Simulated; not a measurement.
# SrMgF4 (Cmc2_1): the host for defect calculations

Aim: the runs on the perfect crystal SrMgF4 (Cmc2_1) that a defect calculation needs first.

Calculated with an electronic-structure code; plane-wave PAW DFT, PBEsol; single point of the host's primitive cell on a dense mesh, in the first sound run; inputs show where later runs differ.

### Step 1. The structure

The structure is orthorhombic, space group Cmc2_1 (No. 36). The conventional cell has a = 3.930 Å, b = 14.482 Å, c = 5.605 Å, α = 90.00°, β = 90.00°, γ = 90.00°. Sr has 9 F at 2.44 to 2.90 Å nearest. Nearest to Mg lie 6 F at 1.95 to 2.03 Å. F has 1 Mg at 1.96 Å and 3 Sr at 2.48 to 2.90 Å nearest. Nearest to F lie 2 Mg at 1.95 to 2.03 Å and 2 Sr at 2.73 Å. Nearest to F lie 1 Mg at 2.02 Å and 3 Sr at 2.44 to 2.50 Å. Nearest to F lie 2 Mg at 1.97 Å and 1 Sr at 2.58 Å. Farther neighbours and most contacts between anions are not listed.

### Step 2. Primitive cell on a dense mesh

A dense mesh gives the host's converged energy, against which the supercell's sampling is tested.

Input file dense/input.yaml:

```yaml
crystal:
  lattice:
    - [1.9647705291, -7.240989046, 0.0]
    - [1.9647705291, 7.240989046, 0.0]
    - [0.0, 0.0, 5.6054436945]
  atoms:
    - { symbol: Sr, position: [0.3402192007, 0.6597807993, 0.0392822585] }
    - { symbol: Sr, position: [0.6597807993, 0.3402192007, 0.5392822585] }
    - { symbol: Mg, position: [0.9160135765, 0.0839864235, 0.5949253088] }
    - { symbol: Mg, position: [0.0839864235, 0.9160135765, 0.0949253088] }
    - { symbol: F, position: [0.838616425, 0.161383575, 0.308168208] }
    - { symbol: F, position: [0.161383575, 0.838616425, 0.808168208] }
    - { symbol: F, position: [0.0352468998, 0.9647531002, 0.4336431192] }
    - { symbol: F, position: [0.9647531002, 0.0352468998, 0.9336431192] }
    - { symbol: F, position: [0.797865472, 0.202134528, 0.7872277822] }
    - { symbol: F, position: [0.202134528, 0.797865472, 0.2872277822] }
    - { symbol: F, position: [0.4141717477, 0.5858282523, 0.6197343232] }
    - { symbol: F, position: [0.5858282523, 0.4141717477, 0.1197343232] }
basis:
  ecutwfc: 420
  xc_grid: 2
hamiltonian:
  xc: pbesol
kpoints:
  mp_grid: { grid: [7, 7, 5] }
scf:
  occupations: { method: fermi_dirac, width: 0.01 }
  max_iter: 80
```

Command:

```bash
$ dft run input.yaml --threads 4 --pin off --max-ram 7536MiB --backend cpu --events-out ev --progress --plain --runs-dir out
```

Numbers of over 12 decimals in the logs are rounded to 6 here.

Log:

```text
Engine: dft, x86_64-unknown-linux-gnu
Pseudopotentials: kind: paw
Pseudopotential: Sr, paw, valence charge 10, recommended cutoff 420 eV (normal), Sr.paw
Pseudopotential: Mg, paw, valence charge 10, recommended cutoff 420 eV (normal), Mg.paw
Pseudopotential: F, paw, valence charge 7, recommended cutoff 420 eV (normal), F.paw
Functional definition: PBEsol
  exchange = pbesol_x
  correlation = pbesol_c
Crystal: 12 atoms, lattice volume = 159.496 Å³
Basis set: ecut = 420 eV, 3149 PW (Γ), exchange–correlation on 108×108×80 points (8 copies of the dense FFT grid, shifted against one another)
Bands: 60, of which v1, the nominal top of the filled ones, is band 48 counted from 1 (47 counted from 0)
Symmetry: 4 space group operations
Space group: Cmc21 (ITA 36), of the structure as read, at distance tolerance 5.4e-5 Å
k-points: 48 of 245 (time reversal used)
Non-local potential: Sr, projectors of the file, l = 0: 3, l = 1: 2, l = 2: 2
Non-local potential: Mg, projectors of the file, l = 0: 3, l = 1: 2, l = 2: 1
Non-local potential: F, projectors of the file, l = 0: 2, l = 1: 2, l = 2: 1
PAW form: soft (Blöchl's): semilocal exchange-correlation on the pseudo side does not see the compensation charge
PAW frozen core: Sr, regenerated for the run's functional, and the local potential with it (the file was generated under x = pbe(κ = 0.804, μ = 0.219515), c = pbe(β = 0.066725))
PAW frozen core: Mg, regenerated for the run's functional, and the local potential with it (the file was generated under x = pbe(κ = 0.804, μ = 0.219515), c = pbe(β = 0.066725))
PAW frozen core: F, regenerated for the run's functional, and the local potential with it (the file was generated under x = pbe(κ = 0.804, μ = 0.219515), c = pbe(β = 0.066725))
PAW one-centre angular grid: Sr, 110 points (default); XC on 64 Gauss nodes
PAW one-centre angular grid: Mg, 110 points (default); XC on 64 Gauss nodes
PAW one-centre angular grid: F, 110 points (default); XC on 64 Gauss nodes
Initial density: superposition of atomic densities (neutral atoms: chi_scale 0, normalization atom), corrected by the library's trained network
Initial wavefunctions: pseudopotential atomic-orbital guess
Functional: x = pbesol(κ = 0.804, μ = 0.123457), c = pbesol(β = 0.046)
SCF iter   1: F=—  HF=-17234.398059 eV  |F-HF|=—  |Δ(HF+E_count)|=         —  Δρ=1.32e-2  dr2=1.64e-1  ethr=1.77e-3  ⟨swp⟩=8.1  Hψ=13884  notcnv=0  defer=31
preconditioner: auto → Resta (q_TF=auto, 2.507 Å⁻¹)  ε∞=3.2  [insulator: Δε(μ)=6.636 eV  Ē_g=17.105 eV  σ=0.010 eV  W_gap=1.00  n_scr=44 (ndim 8)  ℏωp=25.6 eV  f_vac=0.106  D(μ)=0.00/eV (n_scr^D=0)  ε∞_Penn≈3.2]
SCF iter   2: F=—  HF=-17234.350434 eV  |F-HF|=—  |Δ(HF+E_count)|=   4.76e-2  Δρ=1.71e-3  dr2=2.38e-3  ethr=1.71e-4  ⟨swp⟩=2.3  Hψ=5257  notcnv=0  defer=277
SCF iter   3: F=—  HF=-17234.350510 eV  |F-HF|=—  |Δ(HF+E_count)|=   7.63e-5  Δρ=8.51e-4  dr2=8.58e-4  ethr=2.48e-6  ⟨swp⟩=2.4  Hψ=4936  notcnv=0  defer=133
automatic band count: iteration 3 solves 57 bands in place of 60: the levels show a gap, and the empty bands left out lie too high to hold charge; the band table lists the bands solved (type scf.n_extra_bands for more)
SCF iter   4: F=—  HF=-17234.350684 eV  |F-HF|=—  |Δ(HF+E_count)|=   1.74e-4  Δρ=3.82e-4  dr2=1.16e-4  ethr=8.93e-7  ⟨swp⟩=2.1  Hψ=4111  notcnv=0  defer=133
SCF iter   5: F=—  HF=-17234.350594 eV  |F-HF|=—  |Δ(HF+E_count)|=   9.00e-5  Δρ=8.83e-5  dr2=7.94e-6  ethr=1.21e-7  ⟨swp⟩=2.0  Hψ=4427  notcnv=0  defer=133
SCF iter   6: F=—  HF=-17234.350597 eV  |F-HF|=—  |Δ(HF+E_count)|=   3.32e-6  Δρ=2.73e-5  dr2=9.69e-7  ethr=8.27e-9  ⟨swp⟩=2.0  Hψ=4387  notcnv=0  defer=133
SCF iter   7: F=-17234.350598 eV  HF=-17234.350598 eV  |F-HF|=6.44e-8  |Δ(HF+E_count)|=   5.21e-7  Δρ=1.04e-5  dr2=1.25e-7  ethr=1.66e-10  ⟨swp⟩=3.0  Hψ=7152  notcnv=0
SCF 1 converged in 7 iterations: F = -17234.350598 eV  dr2 = 1.25e-7
  greatest PAW one-centre occupation: 1.000 electrons in one spin orbital (limit 2), on the Mg atom at site 3 (counted from 0), in its partial waves of l = 0
SCF converged after 7 iterations
Free energy (F): -17234.350598 eV
Harris-Foulkes:  -17234.350598 eV  (|F-HF|=6.44e-8)
Internal energy: -17234.350598 eV  (E = F + TS)
E sigma→0 (E₀):  -17234.350598 eV
Fermi energy:    6.386637 eV
--- Per-component energies (eV) ---
  E_band       = -1079.916535
  E_kinetic    = 2303.438680
  E_local      = -9210.951046  (includes V_loc(G=0)·N_el)
  E_nonlocal   = 1188.766522
  E_hartree    = 3259.552444
  E_xc         = -1036.182858
  E_vxc        = -1217.228847  (∫ρ·V_xc dr)
  E_paw        = -7401.094199  (= ΣΔE_a)
  E_vpaw       = -663.043241  (= ΣTr[D̂ρ^β])
  E_aug_tail   = 0.016267  (compensation charges beyond the density's cutoff)
  E_ewald      = -6338.622368
  E_core_change = 0.725960  (= ΣΔE_core)
  E_smearing   = -0.000000  (= −TS)
  E_closure    = -0.000000  (closes the sum)
  Σ components = -17234.350598   (vs F -17234.350598, Δ=0.00e0)
```

It took 7.9 s on 4 threads of Intel Xeon Platinum 8375C at 2.90GHz (Ice Lake), shared host; peak memory 0.75 GiB.

In the SCF lines HF is the Harris–Foulkes energy and dr2 the Hartree energy of the density residual, in eV; the loop may stop once dr2 is under the threshold and the program's other checks hold. Hψ counts applications of the Hamiltonian.

### Step 3. Self-consistent run

This step: plane-wave PAW DFT, PBEsol; single point of the defect-free supercell, a test of its k-points.

System of this step: SrMgF4 (Cmc2_1). The cell holds 48 atoms: 8 Sr, 8 Mg and 32 F. Cell: a = 7.859 Å, b = 11.211 Å, c = 7.503 Å, α = 90.0°, β = 105.2°, γ = 90.0°.

Input file pristine.sampling/input.yaml:

```yaml
crystal:
  lattice:
    - [7.8590821163, 0.0, 0.0]
    - [0.0, 0.0, -11.2108873891]
    - [-1.9647705291, 7.240989046, 0.0]
  atoms:
    - { symbol: Sr, position: [0.3298903996, 0.4803588708, 0.3195615986] }
    - { symbol: Sr, position: [0.1701096004, 0.2303588708, 0.6804384014] }
    - { symbol: Mg, position: [0.0419932118, 0.2025373456, 0.1679728471] }
    - { symbol: Mg, position: [0.4580067882, 0.4525373456, 0.8320271529] }
    - { symbol: F, position: [0.0806917875, 0.345915896, 0.32276715] }
    - { symbol: F, position: [0.4193082125, 0.095915896, 0.67723285] }
    - { symbol: F, position: [0.4823765501, 0.2831784404, 0.9295062003] }
    - { symbol: F, position: [0.0176234499, 0.0331784404, 0.0704937997] }
    - { symbol: F, position: [0.101067264, 0.1063861089, 0.4042690559] }
    - { symbol: F, position: [0.398932736, 0.3563861089, 0.5957309441] }
    - { symbol: F, position: [0.2929141262, 0.1901328384, 0.1716565046] }
    - { symbol: F, position: [0.2070858738, 0.4401328384, 0.8283434954] }
    - { symbol: Sr, position: [0.3298903996, 0.9803588708, 0.3195615986] }
    - { symbol: Sr, position: [0.1701096004, 0.7303588707, 0.6804384014] }
    - { symbol: Mg, position: [0.0419932118, 0.7025373456, 0.1679728471] }
    - { symbol: Mg, position: [0.4580067882, 0.9525373456, 0.8320271529] }
    - { symbol: F, position: [0.0806917875, 0.845915896, 0.32276715] }
    - { symbol: F, position: [0.4193082125, 0.595915896, 0.67723285] }
    - { symbol: F, position: [0.4823765501, 0.7831784404, 0.9295062003] }
    - { symbol: F, position: [0.0176234499, 0.5331784404, 0.0704937997] }
    - { symbol: F, position: [0.101067264, 0.6063861089, 0.4042690559] }
    - { symbol: F, position: [0.398932736, 0.8563861089, 0.5957309441] }
    - { symbol: F, position: [0.2929141262, 0.6901328384, 0.1716565046] }
    - { symbol: F, position: [0.2070858738, 0.9401328384, 0.8283434954] }
    - { symbol: Sr, position: [0.8298903996, 0.4803588708, 0.3195615986] }
    - { symbol: Sr, position: [0.6701096004, 0.2303588708, 0.6804384014] }
    - { symbol: Mg, position: [0.5419932118, 0.2025373456, 0.1679728471] }
    - { symbol: Mg, position: [0.9580067882, 0.4525373456, 0.8320271529] }
    - { symbol: F, position: [0.5806917875, 0.345915896, 0.32276715] }
    - { symbol: F, position: [0.9193082125, 0.095915896, 0.67723285] }
    - { symbol: F, position: [0.9823765501, 0.2831784404, 0.9295062003] }
    - { symbol: F, position: [0.5176234499, 0.0331784404, 0.0704937997] }
    - { symbol: F, position: [0.601067264, 0.1063861089, 0.4042690559] }
    - { symbol: F, position: [0.898932736, 0.3563861089, 0.5957309441] }
    - { symbol: F, position: [0.7929141262, 0.1901328384, 0.1716565046] }
    - { symbol: F, position: [0.7070858738, 0.4401328384, 0.8283434954] }
    - { symbol: Sr, position: [0.8298903996, 0.9803588708, 0.3195615986] }
    - { symbol: Sr, position: [0.6701096004, 0.7303588707, 0.6804384014] }
    - { symbol: Mg, position: [0.5419932118, 0.7025373456, 0.1679728471] }
    - { symbol: Mg, position: [0.9580067882, 0.9525373456, 0.8320271529] }
    - { symbol: F, position: [0.5806917875, 0.845915896, 0.32276715] }
    - { symbol: F, position: [0.9193082125, 0.595915896, 0.67723285] }
    - { symbol: F, position: [0.9823765501, 0.7831784404, 0.9295062003] }
    - { symbol: F, position: [0.5176234499, 0.5331784404, 0.0704937997] }
    - { symbol: F, position: [0.601067264, 0.6063861089, 0.4042690559] }
    - { symbol: F, position: [0.898932736, 0.8563861089, 0.5957309441] }
    - { symbol: F, position: [0.7929141262, 0.6901328384, 0.1716565046] }
    - { symbol: F, position: [0.7070858738, 0.9401328384, 0.8283434954] }
basis:
  ecutwfc: 420
  xc_grid: 2
hamiltonian:
  xc: pbesol
kpoints:
  mp_grid: { grid: [1, 1, 1] }
scf:
  occupations: { method: fermi_dirac, width: 0.01 }
  max_iter: 80
```

Log:

```text
[...]
Crystal: 48 atoms, lattice volume = 637.984 Å³
Basis set: ecut = 420 eV, 12475 PW (Γ), exchange–correlation on 108×150×108 points (8 copies of the dense FFT grid, shifted against one another)
Bands: 240, of which v1, the nominal top of the filled ones, is band 192 counted from 1 (191 counted from 0)
Symmetry: 8 space group operations
[...]
k-points: 1
[...]
SCF iter   1: F=—  HF=-68937.461936 eV  |F-HF|=—  |Δ(HF+E_count)|=         —  Δρ=1.36e-2  dr2=7.13e-1  ethr=1.77e-3  ⟨swp⟩=8.0  Hψ=1190  notcnv=0  defer=5
[...]
SCF iter   7: F=-68937.263911 eV  HF=-68937.263911 eV  |F-HF|=4.42e-9  |Δ(HF+E_count)|=   1.93e-6  Δρ=5.07e-6  dr2=1.32e-7  ethr=1.66e-10  ⟨swp⟩=3.0  Hψ=575  notcnv=0
SCF 1 converged in 7 iterations: F = -68937.263911 eV  dr2 = 1.32e-7
[...]
SCF converged after 7 iterations
Free energy (F): -68937.263911 eV
[...]
Internal energy: -68937.263911 eV  (E = F + TS)
E sigma→0 (E₀):  -68937.263911 eV
Fermi energy:    6.380092 eV
[...]
```

It took 1.9 s on 4 threads; peak memory 0.8 GiB.

This step gave:

```
energy over dense mesh : 0.002885 eV/atom
```

(Continued in part 2 of 3.)

[Logs are printed without paths, hosts, clocks, repeated set-up lines and the standing remarks that a program may print on its own settings, such as how far it seeks lower states.]

[Hosts, paths, dates, database ids (printed as entryN), source tags and the programs' standing remarks are cut or masked in the printed files.]

[Runs of the host that timed out are not shown.]

[For some hosts the program warned that the k-mesh of the response run may be too coarse for force constants and the static dielectric constant; such warnings are not always shown.]
